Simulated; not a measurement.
# Quasi-harmonic thermodynamics of CaS (Oldhamite, Fm-3m), part 2 of 4

Aim: the lattice, expansion, heat capacity and bulk modulus of CaS (Oldhamite) as it warms.

Measurements to reproduce:
- heat capacity C_P per formula unit 47.4 J/mol/K near room temperature (given in “High-Throughput Prediction of Finite-Temperature Properties using the Quasi-Harmonic Approximation”, 2016, arXiv:1603.06924)

DFT LDA, scalar-relativistic, plane waves, PAW (the session's first sound run).

So far. Step 2 (Probe on a coarse mesh): The start is under -3.8 GPa at this level and looks like an insulator or semiconductor on this mesh. Step 4 (Relaxing to small residual forces and stress): The residual pressure is 0.0097 GPa, small enough for phonons.

The database entry behind the starting cell differs from later determinations by our own check (0.1 to 0.3 % short, probably kX units), so it need not match the best structure at ambient conditions.

## Step 5: The quasi-harmonic study, functional LDA, q-mesh 2×2×2

Thermal expansion follows from how the free energy of the vibrations (and of the electrons in a metal) changes with strain, so the program makes strained cells, their phonons and a fit in one run.

input.yaml

```yaml
crystal:
  lattice:
    - [0.0, 2.7818840128, 2.7818840128]
    - [2.7818840128, 0.0, 2.7818840128]
    - [2.7818840128, 2.7818840128, 0.0]
  atoms:
    - { symbol: Ca, position: [0.0, 0.0, 0.0] }
    - { symbol: S, position: [0.5, 0.5, 0.5] }
kpoints:
  mp_grid: { grid: [8, 8, 8] }
hamiltonian:
  xc: lda
scf:
  occupations: { method: fixed }
output:
  eigenvalues: true
phonons:
  method: dfpt
  qmesh: [2, 2, 2]
  temperatures: { t_max: 800.0, t_step: 50 }
  thermal_expansion: {}
```

Started as:

```
dft run input.yaml --threads 4 --pin off --max-ram 8192MiB --backend cpu --events-out ev --progress --plain --runs-dir out
```

Numbers of over 12 decimals in the logs are rounded to 6 here.

Log:

```text
[...]
Crystal: 2 atoms, lattice volume = 43.057 Å³
Basis set: ecut = 487.2 eV, 1067 PW (Γ), exchange–correlation on 60×60×60 points (8 copies of the dense FFT grid, shifted against one another)
Bands: 12, of which v1, the nominal top of the filled ones, is band 8 counted from 1 (7 counted from 0)
Symmetry: 48 space group operations
[...]
k-points: 29 of 512
[...]
SCF iter   1: F=—  HF=-2646.705306 eV  |F-HF|=—  |Δ(HF+E_count)|=         —  Δρ=5.90e-3  dr2=1.41e-2  ethr=1.77e-3  ⟨swp⟩=4.2  Hψ=1976  notcnv=0  defer=17
[...]
SCF iter   8: F=-2646.700707 eV  HF=-2646.700707 eV  |F-HF|=9.09e-13  |Δ(HF+E_count)|=  2.73e-12  Δρ=8.38e-8  dr2=1.98e-12  ethr=1.00e-12  ⟨swp⟩=6.4  Hψ=1930  notcnv=0
SCF 1 converged in 8 iterations: F = -2646.700707 eV  dr2 = 1.98e-12
[...]
relax step   1: F+E_penalty+E_count = -2646.70070721 eV  Δ(F+E_penalty+E_count) = +0.000e0 eV  max|allowed force component| = 4.240e-30 eV/Å  Δτ_max = 0.0000 Å  (8 SCF iters, accepted)
SCF converged after 8 iterations
Free energy (F): -2646.700707 eV
[...]
Internal energy: -2646.700707 eV  (E = F + TS)
E sigma→0 (E₀):  -2646.700707 eV
Fermi energy:    6.494350 eV
[...]
--- Stress (GPa, compression-positive) ---
        0.008660      -0.000000       0.000000
       -0.000000       0.008660       0.000000
       -0.000000       0.000000       0.008660
  P = ⅓ Tr σ = 0.0087 GPa (0.087 kbar)
--- Band table (eV; the first three rows and the last of 29) ---
  k-point 0: bands = [... 4 lower, -5.0496, 6.4943, 6.4943, 6.4943, 10.4319, 10.4319, 10.4319, 10.8220]
  k-point 1: bands = [... 4 lower, -4.9182, 5.7594, 6.2236, 6.2236, 10.4743, 10.6855, 10.6855, 11.5989]
  k-point 2: bands = [... 4 lower, -4.5838, 4.4761, 5.7074, 5.7074, 10.6234, 11.3253, 11.3253, 12.7441]
  k-point 28: bands = [... 4 lower, -4.1785, 4.5383, 4.5383, 4.7537, 11.2028, 11.2028, 12.5164, 13.0700]
── thermal expansion: 3 new cells, 3 in all ──
thermal expansion: relaxation of cell 2
thermal expansion: relaxation of cell 3
── thermal expansion: 2 new cells, 5 in all ──
thermal expansion: relaxation of cell 4
thermal expansion: lower-state search of cell 4
thermal expansion: phonons of cell 4
thermal expansion: relaxation of cell 5
thermal expansion: phonons of cell 5
── thermal expansion: 5 new cells, 10 in all ──
thermal expansion: relaxation of cell 6
thermal expansion: relaxation of cell 7
thermal expansion: relaxation of cell 8
thermal expansion: relaxation of cell 9
thermal expansion: relaxation of cell 10
thermal expansion: phonons of cell 6
thermal expansion: phonons of cell 7
WARN: thermal expansion: narrow_supercell: the supercell is narrow for a crystal that has a band gap and may be polar, so the expansion can be far off: type phonons.supercell or phonons.qmesh [3, 3, 3] or more in a new run
--- Relaxed structure (1 steps of the walk, 1 accepted, 0 SCFs on fresh bases) ---
  F+E_penalty+E_count = -2646.70070721 eV   max|allowed force component| = 4.240e-30 eV/Å
  atoms:
    - { symbol: Ca, position: [0.0, 0.0, 0.0] }
    - { symbol: S, position: [0.5, 0.5, 0.5] }
--- Thermal expansion: 10 cells in 3 rounds, 0 GPa ---
  no lower state was reached at cell 4
  without vibrations: a 3.93435, b 3.93435, c 3.93435 Å, V 43.0629 Å³, B 67.61 GPa
  at 0 K: a 3.94289, b 3.94289, c 3.94289 Å, V 43.3440 Å³, B 66.39 GPa
  zero-point expansion: a +0.217, b +0.217, c +0.217, V +0.653 %
      T/K        a/Å        b/Å        c/Å       V/Å³ | expansion of a, b, c, V (1e-6/K)   | that of V in the mean from 25 °C | C_P, C_V (J/mol K of the cell) | B_T, B_S (GPa)
     0.00    3.94289    3.94289    3.94289    43.3440 |    0.00    0.00    0.00    0.00 |   24.40 |     0.000     0.000 |    66.39    66.39
   100.00    3.94379    3.94379    3.94379    43.3736 |    6.71    6.71    6.71   20.12 |   33.29 |    25.766    25.697 |    66.02    66.20
   200.00    3.94761    3.94761    3.94761    43.4999 |   11.66   11.66   11.66   34.98 |   37.73 |    41.858    41.442 |    64.88    65.53
   298.15    3.95250    3.95250    3.95250    43.6616 |   13.31   13.31   13.31   39.94 |       - |    46.634    45.839 |    63.62    64.72
   350.00    3.95528    3.95528    3.95528    43.7539 |   13.82   13.82   13.82   41.46 |   40.78 |    47.915    46.917 |    62.93    64.27
   450.00    3.96090    3.96090    3.96090    43.9407 |   14.54   14.54   14.54   43.63 |   42.10 |    49.476    48.081 |    61.57    63.36
   550.00    3.96678    3.96678    3.96678    44.1367 |   15.12   15.12   15.12   45.36 |   43.21 |    50.493    48.683 |    60.18    62.42
   650.00    3.97289    3.97289    3.97289    44.3409 |   15.65   15.65   15.65   46.95 |   44.22 |    51.280    49.032 |    58.76    61.45
   750.00    3.97922    3.97922    3.97922    44.5531 |   16.17   16.17   16.17   48.52 |   45.19 |    51.966    49.252 |    57.30    60.46
   800.00    3.98246    3.98246    3.98246    44.6622 |   16.44   16.44   16.44   49.32 |   45.67 |    52.292    49.332 |    56.56    59.95
  the static fit leaves 0.000 meV an atom of the energies and, of the stresses, 0.000 GPa of each cell's largest along a strain (root mean squares over the cells), whose Pulay part it has at -0.007 GPa
  vibrations' free energy: its fit passes through its cells
  the electrons' free energy at temperature is not in it: every band gap is over 0.83 eV
  free energies summed between the sampled wave vectors
  estimated error of the fitted expansion in any direction: up to 0.026e-6/K, at 800 K, with few degrees of freedom (an estimate, not a bound: it was exceeded on models of known expansion)
  by sums over the sampled wave vectors an expansion of the volume parts by up to 1.50e-6/K
  by a static energy of one degree less an expansion of the volume parts by up to 0.05e-6/K
  band gaps on the cells' k-points are 1.887 to 2.158 eV
  narrow_supercell: the supercell is narrow for a crystal that has a band gap and may be polar, so the expansion can be far off: type phonons.supercell or phonons.qmesh [3, 3, 3] or more in a new run
```

Run time: 2 min. Hardware: 4 threads of Arm Neoverse N1, shared host; peak memory 0.59 GiB; 7.3 min of CPU time.

This step gave:

```
pressure                                         : 0.008660 GPa
volume expansion coefficient at 298 K            : 39.94 1e-6/K
C_P at 298 K                                     : 23.32 J/mol-atom/K
entropy at 298 K                                 : 27.55 J/mol-atom/K
isothermal bulk modulus at 298 K                 : 63.62 GPa
Grüneisen parameter at 298 K                     : 1.458
volume at 298 K                                  : 21.83 Å³/atom
principal linear expansion coefficients at 298 K : 13.31, 13.31, 13.31 1e-6/K
```

Strained cells of the study; zero-point energy where phonons were solved; the pressures are stresses at a fixed cutoff and can carry an offset from the finite basis. Expansion cells, by row:

| cell | \|a\| (Å) | \|b\| (Å) | \|c\| (Å) | V (Å³/atom) | E - E_lowest (meV/atom) | pressure, compression positive (GPa) | gap (eV) | zero-point energy (meV/atom) |
| --- | --- | --- | --- | --- | --- | --- | --- | --- |
| 1 | 3.934 | 3.934 | 3.934 | 21.53 | 0 | 0.002 | 1.973 | - |
| 2 | 3.966 | 3.966 | 3.966 | 22.05 | 2.524 | -1.536 | 2.038 | - |
| 3 | 3.903 | 3.903 | 3.903 | 21.02 | 2.669 | 1.701 | 1.904 | - |
| 4 | 3.935 | 3.935 | 3.935 | 21.54 | 0 | -0.021 | 1.974 | 38.63 |
| 5 | 3.954 | 3.954 | 3.954 | 21.86 | 1.034 | -1 | 2.015 | 37.76 |
| 6 | 3.977 | 3.977 | 3.977 | 22.24 | 4.703 | -2.063 | 2.061 | 36.74 |
| 7 | 3.999 | 3.999 | 3.999 | 22.61 | 10.41 | -2.983 | 2.101 | 35.8 |
| 8 | 3.896 | 3.896 | 3.896 | 20.9 | 4.099 | 2.13 | 1.887 | - |
| 9 | 3.915 | 3.915 | 3.915 | 21.22 | 1 | 1.022 | 1.932 | - |
| 10 | 4.031 | 4.031 | 4.031 | 23.15 | 22.75 | -4.227 | 2.158 | - |

Quasi-harmonic; a, b, c are the run's own cell vectors. Expansion, by row:

| T (K) | a (Å) | b (Å) | c (Å) | alpha (deg) | beta (deg) | gamma (deg) | cell volume (Å³/cell) | alpha_a (1e-6/K) | alpha_b (1e-6/K) | alpha_c (1e-6/K) | alpha_V (1e-6/K) | C_P (J/mol-atom/K) | C_V (J/mol-atom/K) | S (J/mol-atom/K) | B_T (GPa) | B_S (GPa) | Grueneisen | extrapolation | fit error (1e-6/K) |
| --- | --- | --- | --- | --- | --- | --- | --- | --- | --- | --- | --- | --- | --- | --- | --- | --- | --- | --- | --- |
| 0 | 3.943 | 3.943 | 3.943 | 60 | 60 | 60 | 43.34 | 0 | 0 | 0 | 0 | 0 | 0 | 0 | 66.39 | 66.39 | - | 0 | 0 |
| 50 | 3.943 | 3.943 | 3.943 | 60 | 60 | 60 | 43.35 | 1.57 | 1.57 | 1.57 | 4.72 | 3.641 | 3.64 | 1.165 | 66.36 | 66.37 | 1.122 | 0 | 0 |
| 100 | 3.944 | 3.944 | 3.944 | 60 | 60 | 60 | 43.37 | 6.71 | 6.71 | 6.71 | 20.12 | 12.88 | 12.85 | 6.664 | 66.02 | 66.2 | 1.35 | 0 | 0 |
| 150 | 3.945 | 3.945 | 3.945 | 60 | 60 | 60 | 43.43 | 9.94 | 9.94 | 9.94 | 29.83 | 18.22 | 18.11 | 13.02 | 65.49 | 65.9 | 1.411 | 0 | 0 |
| 200 | 3.948 | 3.948 | 3.948 | 60 | 60 | 60 | 43.5 | 11.66 | 11.66 | 11.66 | 34.98 | 20.93 | 20.72 | 18.68 | 64.88 | 65.53 | 1.435 | 0 | 0.01 |
| 250 | 3.95 | 3.95 | 3.95 | 60 | 60 | 60 | 43.58 | 12.67 | 12.67 | 12.67 | 38.01 | 22.43 | 22.12 | 23.52 | 64.25 | 65.13 | 1.448 | 0 | 0.01 |
| 298.1 | 3.953 | 3.953 | 3.953 | 60 | 60 | 60 | 43.66 | 13.31 | 13.31 | 13.31 | 39.94 | 23.32 | 22.92 | 27.55 | 63.62 | 64.72 | 1.457 | 0 | 0.01 |
| 300 | 3.953 | 3.953 | 3.953 | 60 | 60 | 60 | 43.66 | 13.33 | 13.33 | 13.33 | 40 | 23.34 | 22.94 | 27.7 | 63.59 | 64.71 | 1.458 | 0 | 0.01 |
| 350 | 3.955 | 3.955 | 3.955 | 60 | 60 | 60 | 43.75 | 13.82 | 13.82 | 13.82 | 41.46 | 23.96 | 23.46 | 31.34 | 62.93 | 64.27 | 1.465 | 0 | 0.01 |
| 400 | 3.958 | 3.958 | 3.958 | 60 | 60 | 60 | 43.85 | 14.21 | 14.21 | 14.21 | 42.63 | 24.4 | 23.8 | 34.57 | 62.26 | 63.82 | 1.472 | 0 | 0.01 |
| 450 | 3.961 | 3.961 | 3.961 | 60 | 60 | 60 | 43.94 | 14.54 | 14.54 | 14.54 | 43.63 | 24.74 | 24.04 | 37.47 | 61.57 | 63.36 | 1.478 | 0 | 0.01 |
| 500 | 3.964 | 3.964 | 3.964 | 60 | 60 | 60 | 44.04 | 14.84 | 14.84 | 14.84 | 44.52 | 25.01 | 24.21 | 40.09 | 60.88 | 62.89 | 1.484 | 0 | 0.01 |
| 550 | 3.967 | 3.967 | 3.967 | 60 | 60 | 60 | 44.14 | 15.12 | 15.12 | 15.12 | 45.36 | 25.25 | 24.34 | 42.48 | 60.18 | 62.42 | 1.49 | 0 | 0.01 |
| 600 | 3.97 | 3.97 | 3.97 | 60 | 60 | 60 | 44.24 | 15.39 | 15.39 | 15.39 | 46.16 | 25.45 | 24.44 | 44.69 | 59.47 | 61.94 | 1.496 | 0 | 0.01 |
| 650 | 3.973 | 3.973 | 3.973 | 60 | 60 | 60 | 44.34 | 15.65 | 15.65 | 15.65 | 46.95 | 25.64 | 24.52 | 46.73 | 58.76 | 61.45 | 1.502 | 0 | 0.01 |
| 700 | 3.976 | 3.976 | 3.976 | 60 | 60 | 60 | 44.45 | 15.91 | 15.91 | 15.91 | 47.73 | 25.82 | 24.58 | 48.64 | 58.03 | 60.96 | 1.508 | 0 | 0.01 |
| 750 | 3.979 | 3.979 | 3.979 | 60 | 60 | 60 | 44.55 | 16.17 | 16.17 | 16.17 | 48.52 | 25.98 | 24.63 | 50.43 | 57.3 | 60.46 | 1.514 | 0 | 0.02 |
| 800 | 3.982 | 3.982 | 3.982 | 60 | 60 | 60 | 44.66 | 16.44 | 16.44 | 16.44 | 49.32 | 26.15 | 24.67 | 52.11 | 56.56 | 59.95 | 1.521 | 0 | 0.03 |

Expansion coefficient against temperature; values in 1e-6/K:

| temperature (K) | volume | principal 1 |
| --- | --- | --- |
| 0 | 0 | 0 |
| 50 | 4.72 | 1.57 |
| 100 | 20.1 | 6.71 |
| 150 | 29.8 | 9.94 |
| 200 | 35.0 | 11.7 |
| 250 | 38.0 | 12.7 |
| 298 | 39.9 | 13.3 |
| 300 | 40 | 13.3 |
| 350 | 41.5 | 13.8 |
| 400 | 42.6 | 14.2 |
| 450 | 43.6 | 14.5 |
| 500 | 44.5 | 14.8 |
| 550 | 45.4 | 15.1 |
| 600 | 46.2 | 15.4 |
| 650 | 47.0 | 15.7 |
| 700 | 47.7 | 15.9 |
| 750 | 48.5 | 16.2 |
| 800 | 49.3 | 16.4 |

At 298 K the volume expansion is 39.9 × 10⁻⁶/K and B_T is 63.6 GPa. The log warns that this q-mesh is too narrow, so the figure can be far off. The program raised the cutoff to 487.2 eV by itself: with no cutoff typed, the study takes about 1.16 times the default for its relaxations and scales it with the volume for the phonons.

(Part 2 of 4 ends here.)

[Logs are printed without paths, hosts, clocks, repeated set-up lines and the standing remarks that a program may print on its own settings, such as how far it seeks lower states.]

[Hosts, paths, dates, database ids (printed as entryN), source tags and the programs' standing remarks are cut or masked in the printed files.]

[A step with changed settings may run another functional than the one named; its input shows which.]
